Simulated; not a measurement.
**Tc of MoP (P-6m2) from its phonons**

What Tc do the phonons of MoP (P-6m2) give, and how does it depend on μ*? The cell shown first is the database's, unrelaxed.

Main program and level: unnamed code; DFT PBE, scalar-relativistic, plane waves, PAW; PAW set soft_1, in the first sound run; inputs show where later runs differ.

This is a report of a sequence of runs, with most program output left out.

**1. Set-up**

The structure is hexagonal, space group P-6m2 (No. 187). The conventional cell has a = 3.223 Å, b = 3.223 Å, c = 3.191 Å, α = 90.00°, β = 90.00°, γ = 120.00°. Nearest to Mo lie 6 P at 2.45 Å. Nearest to P lie 6 Mo at 2.45 Å. Farther neighbours are not listed.

**2. Resistivity: the database cell, unrelaxed**

The run that gives the couplings also evaluates McMillan's and Allen and Dynes's formulas and, where asked, the Eliashberg equations, over a range of μ*.

File input.yaml:

```yaml
crystal:
  lattice:
    - [3.223, 0.0, 0.0]
    - [-1.6115, 2.7911998764, 0.0]
    - [0.0, 0.0, 3.191]
  atoms:
    - { symbol: Mo, position: [0.0, 0.0, 0.0] }
    - { symbol: P, position: [0.3333333333, 0.6666666667, 0.5] }
kpoints:
  mp_grid: { grid: [12, 12, 12] }
hamiltonian:
  xc: pbe
  pseudopotentials: { kind: paw, paw: { folder: soft_1 } }
scf:
  occupations: { method: methfessel_paxton, width: 0.2 }
output:
  eigenvalues: true
phonons:
  method: dfpt
  qmesh: [6, 6, 4]
  temperatures: { t_max: 1000, t_step: 50 }
  qpath:
    path:
      - [[0.0, 0.0, 0.0], [0.5, 0.0, 0.0], [0.33333333, 0.33333333, 0.0], [0.0, 0.0, 0.0], [0.0, 0.0, 0.5], [0.5, 0.0, 0.5], [0.33333333, 0.33333333, 0.5], [0.0, 0.0, 0.5]]
      - [[0.5, 0.0, 0.5], [0.5, 0.0, 0.0]]
    npoints: 6
  electrical_resistivity:
    mesh: [24, 24, 16]
    temperatures: [20.0, 50.0, 80.0, 100.0, 150.0, 200.0, 273.0, 300.0, 400.0, 500.0, 600.0, 800.0]
  superconductivity: { mesh: [24, 24, 16], eliashberg_equations: false }
```

The run is started by

```sh
$ dft run input.yaml --threads 16 --pin off --max-ram 92160MiB --backend cuda --events-out ev --progress --plain --runs-dir out --max-vram 78GiB
```

Wall time 75 s (1 × NVIDIA GB200 with 16 threads of Arm Neoverse V2, shared host); peak memory 8.1 GiB.

Numbers from this step:

* volume per atom: 14.35 Å³/atom
* metallic on mesh: yes
* gap on the k-mesh: 0 eV
* zero-point energy: 0.1066 eV/cell
* share of imaginary modes in the plain interpolation between solved wavevectors: 0
* highest frequency, solved or plainly interpolated: 444.9 cm⁻¹
* Debye temperature (second moment): 565 K
* resistivity at 300 K: 10.83 μΩ cm, mean of the axes
* coupling constant λ: 0.2643
* density of states at the Fermi level: 0.3897 states/eV a spin and cell
* log mean phonon energy ħω_log: 28.33 meV
* transport coupling constant λ_tr: 0.3036, 0.3036, 0.3238 (xx, yy, zz)
* Drude plasma energy: 5.147, 5.147, 6.011 eV (xx, yy, zz)
* resistivity times mean free path: 12.64, 12.64, 9.101 × 10⁻¹⁶ Ω m² (xx, yy, zz)
* second-moment phonon energy ħω₂: 33.33 meV
* coupling λ by branch: 0.089, 0.0551, 0.0361, 0.0259, 0.0211, 0.0371 (branches by rank of frequency)

An empty cell: under 1 mK by a formula, or no transition down to the floor of the Eliashberg search. Transition temperatures:

```csv
μ*,McMillan Tc (K),Allen–Dynes Tc (K)
0.08,0.126,0.127
0.1,0.0377,0.038
0.12,0.00717,0.00722
0.13,0.00242,0.00243
0.14,-,-
0.16,-,-
0.2,-,-
```

**3. Resistivity: PseudoDojo files**

Another set of potentials is tried, at its own relaxed cell, which can differ from that of the runs before.

This step: DFT PBE, scalar-relativistic, plane waves, PseudoDojo norm-conserving pseudopotentials.

input.yaml, as its differences from that of step 2:

```diff
@@ -2,5 +2,5 @@
   lattice:
-    - [3.223, 0.0, 0.0]
-    - [-1.6115, 2.7911998764, 0.0]
-    - [0.0, 0.0, 3.191]
+    - [3.2422941369, 0.0, 0.0]
+    - [-1.6211470685, 2.8079090891, 0.0]
+    - [0.0, 0.0, 3.1950418464]
   atoms:
@@ -12,3 +12,3 @@
   xc: pbe
-  pseudopotentials: { kind: paw, paw: { folder: soft_1 } }
+  pseudopotentials: { kind: nc, accuracy: standard }
 scf:
```

It took 84 s on 1 × NVIDIA GB200 with 16 threads; peak memory 9.4 GiB; 11 min of CPU time.

Numbers from this step:

* volume per atom: 14.54 Å³/atom
* zero-point energy: 0.1046 eV/cell
* highest frequency, solved or plainly interpolated: 436.3 cm⁻¹
* Debye temperature (second moment): 555 K
* resistivity at 300 K: 11.29 μΩ cm, mean of the axes
* coupling constant λ: 0.2657
* density of states at the Fermi level: 0.401 states/eV a spin and cell
* log mean phonon energy ħω_log: 27.85 meV
* transport coupling constant λ_tr: 0.3065, 0.3065, 0.3258 (xx, yy, zz)
* Drude plasma energy: 5.077, 5.077, 5.918 eV (xx, yy, zz)
* resistivity times mean free path: 12.74, 12.74, 9.136 × 10⁻¹⁶ Ω m² (xx, yy, zz)
* second-moment phonon energy ħω₂: 32.76 meV
* coupling λ by branch: 0.0893, 0.0556, 0.0356, 0.0263, 0.0215, 0.0375 (branches by rank of frequency)

An empty cell: under 1 mK by a formula, or no transition down to the floor of the Eliashberg search. Transition temperatures:

```csv
μ*,McMillan Tc (K),Allen–Dynes Tc (K)
0.08,0.131,0.132
0.1,0.0398,0.0401
0.12,0.00779,0.00785
0.13,0.00269,0.00271
0.14,-,-
0.16,-,-
0.2,-,-
```

**4. Coupling and resistivity: finite displacements**

Finite displacements in a supercell are the other road to force constants and couplings; here with the base functional.

This step: DFT PBE, scalar-relativistic, plane waves, PAW; PAW set soft_1.

input.yaml, as its differences from that of step 3:

```diff
@@ -2,5 +2,5 @@
   lattice:
-    - [3.2422941369, 0.0, 0.0]
-    - [-1.6211470685, 2.8079090891, 0.0]
-    - [0.0, 0.0, 3.1950418464]
+    - [3.2412405761, 0.0, 0.0]
+    - [-1.620620288, 2.8069966787, 0.0]
+    - [0.0, 0.0, 3.1943006622]
   atoms:
@@ -12,3 +12,3 @@
   xc: pbe
-  pseudopotentials: { kind: nc, accuracy: standard }
+  pseudopotentials: { kind: paw, paw: { folder: soft_1 } }
 scf:
@@ -18,4 +18,4 @@
 phonons:
-  method: dfpt
-  qmesh: [6, 6, 4]
+  method: fd
+  supercell: [6, 6, 4]
   temperatures: { t_max: 1000, t_step: 50 }
```

It took 5.9 min on 1 × NVIDIA GB200 with 16 threads; peak memory 13 GiB.

This step gave:

- volume per atom: 14.53 Å³/atom
- highest frequency, solved or plainly interpolated: 436.7 cm⁻¹
- resistivity at 300 K: 11.3 μΩ cm, mean of the axes
- coupling constant λ: 0.2663
- density of states at the Fermi level: 0.4005 states/eV a spin and cell
- log mean phonon energy ħω_log: 27.88 meV
- transport coupling constant λ_tr: 0.3072, 0.3072, 0.327 (xx, yy, zz)
- Drude plasma energy: 5.08, 5.08, 5.922 eV (xx, yy, zz)
- resistivity times mean free path: 12.73, 12.73, 9.142 × 10⁻¹⁶ Ω m² (xx, yy, zz)
- second-moment phonon energy ħω₂: 32.80 meV
- coupling λ by branch: 0.0894, 0.0556, 0.0356, 0.0265, 0.0216, 0.0377 (branches by rank of frequency)

An empty cell: under 1 mK by a formula, or no transition down to the floor of the Eliashberg search. Transition temperatures:

```csv
μ*,McMillan Tc (K),Allen–Dynes Tc (K)
0.08,0.134,0.135
0.1,0.041,0.0413
0.12,0.00812,0.00818
0.13,0.00282,0.00284
0.14,-,-
0.16,-,-
0.2,-,-
```

The Eliashberg function α²F has structure finer than the step of the table below, so its rows give means over 2 meV, whole bins alone (the curve runs from 0.21 to 53.5 meV). Peaks (meV: height): α²F 21.6: 0.404, 26.6: 0.182, 30.8: 0.0923, 46.4: 0.328, 49.3: 0.309; α²F tr 21.6: 0.584, 27.5: 0.246, 30.8: 0.110, 46.4: 0.451, 49.3: 0.359.

The Eliashberg function α²F by phonon energy; means over each step:

```csv
phonon energy (meV),α²F,α²F tr
2,3.1e-5,0
4,4.0e-4,4.5e-5
6,9.9e-4,3.4e-4
8,0.00209,0.00128
10,0.00415,0.00328
12,0.00839,0.00778
14,0.0164,0.0160
16,0.0352,0.0361
18,0.0628,0.0705
20,0.129,0.170
22,0.243,0.338
24,0.165,0.206
26,0.130,0.171
28,0.119,0.164
30,0.0588,0.0714
32,0.0332,0.0413
34,5.2e-4,3.4e-4
36,1.0e-4,5.4e-5
38,0.00279,0.00194
40,0.0177,0.0141
42,0.0779,0.0802
44,0.153,0.152
46,0.220,0.269
48,0.138,0.152
50,0.233,0.236
52,0.159,0.0909
```

The Eliashberg function α²F has structure finer than the step of the table below, so its rows give means over 2 meV, whole bins alone (the curve runs from 0.21 to 53.5 meV). Peaks (meV: height): α²F 21.6: 0.404, 26.6: 0.182, 30.8: 0.0923, 46.4: 0.328, 49.3: 0.309; Mo 21.6: 0.340, 26.6: 0.176, 30.8: 0.0831, 46.4: 0.0739; P 21.6: 0.0648, 46.4: 0.255, 49.3: 0.273.

Table of Eliashberg function α²F by phonon energy; means over each step:

```csv
phonon energy (meV),α²F,Mo,P
2,3.1e-5,2.4e-5,0
4,4.0e-4,2.7e-4,8.7e-5
6,9.9e-4,7.2e-4,2.3e-4
8,0.00209,0.00154,5.0e-4
10,0.00415,0.00309,0.00102
12,0.00839,0.00624,0.00215
14,0.0164,0.0122,0.00421
16,0.0352,0.0263,0.00893
18,0.0628,0.0477,0.0151
20,0.129,0.103,0.0268
22,0.243,0.203,0.0403
24,0.165,0.144,0.0207
26,0.130,0.123,0.00767
28,0.119,0.117,0.00241
30,0.0588,0.0529,0.00585
32,0.0332,0.0303,0.00285
34,5.2e-4,4.6e-4,3.5e-5
36,1.0e-4,0,1.0e-4
38,0.00279,1.7e-4,0.00264
40,0.0177,0.00130,0.0164
42,0.0779,0.00688,0.0710
44,0.153,0.0225,0.130
46,0.220,0.0467,0.173
48,0.138,0.0231,0.115
50,0.233,0.0261,0.207
52,0.159,0.0121,0.147
```

**5. Summary of results**

* meshes: supercell 6×6×4, k 12×12×12, scattering 24×24×16
* coupling constant λ: 0.266
* log mean phonon energy ħω_log: 27.9 meV
* Allen–Dynes Tc at μ* = 0.1: 0.0413 K
* Allen–Dynes Tc at μ* = 0.13: 0.00284 K

In words: In the last run (PBE, finite displacements, supercell 6×6×4, k 12×12×12, scattering 24×24×16), with λ = 0.27 and ħω_log = 27.9 meV, Tc at μ* = 0.13 is 0.0028 K by McMillan's formula and 0.0028 K by Allen and Dynes's. In that run Allen and Dynes's formula gives no transition above 0.05 K at μ* = 0.10 or more. By the run's own test λ is not converged in the fine mesh: it moves by 4 % between the two finest. The run's transport test calls it not converged in the mesh; ρ(300 K) moves by 25 % in the component that moves most. Over the runs, λ takes the values 0.264, 0.266 and 0.266, in the order shown. μ* is a typed number, phonons are harmonic, and spin fluctuations are left out; at μ* = 0.13 McMillan's formula turns 1 % in λ into about 22 % in Tc.

[Logs are printed without paths, hosts, clocks, repeated set-up lines and the standing remarks that a program may print on its own settings, such as how far it seeks lower states.]

[Hosts, paths, dates, database ids (printed as entryN), source tags and the programs' standing remarks are cut or masked in the printed files.]
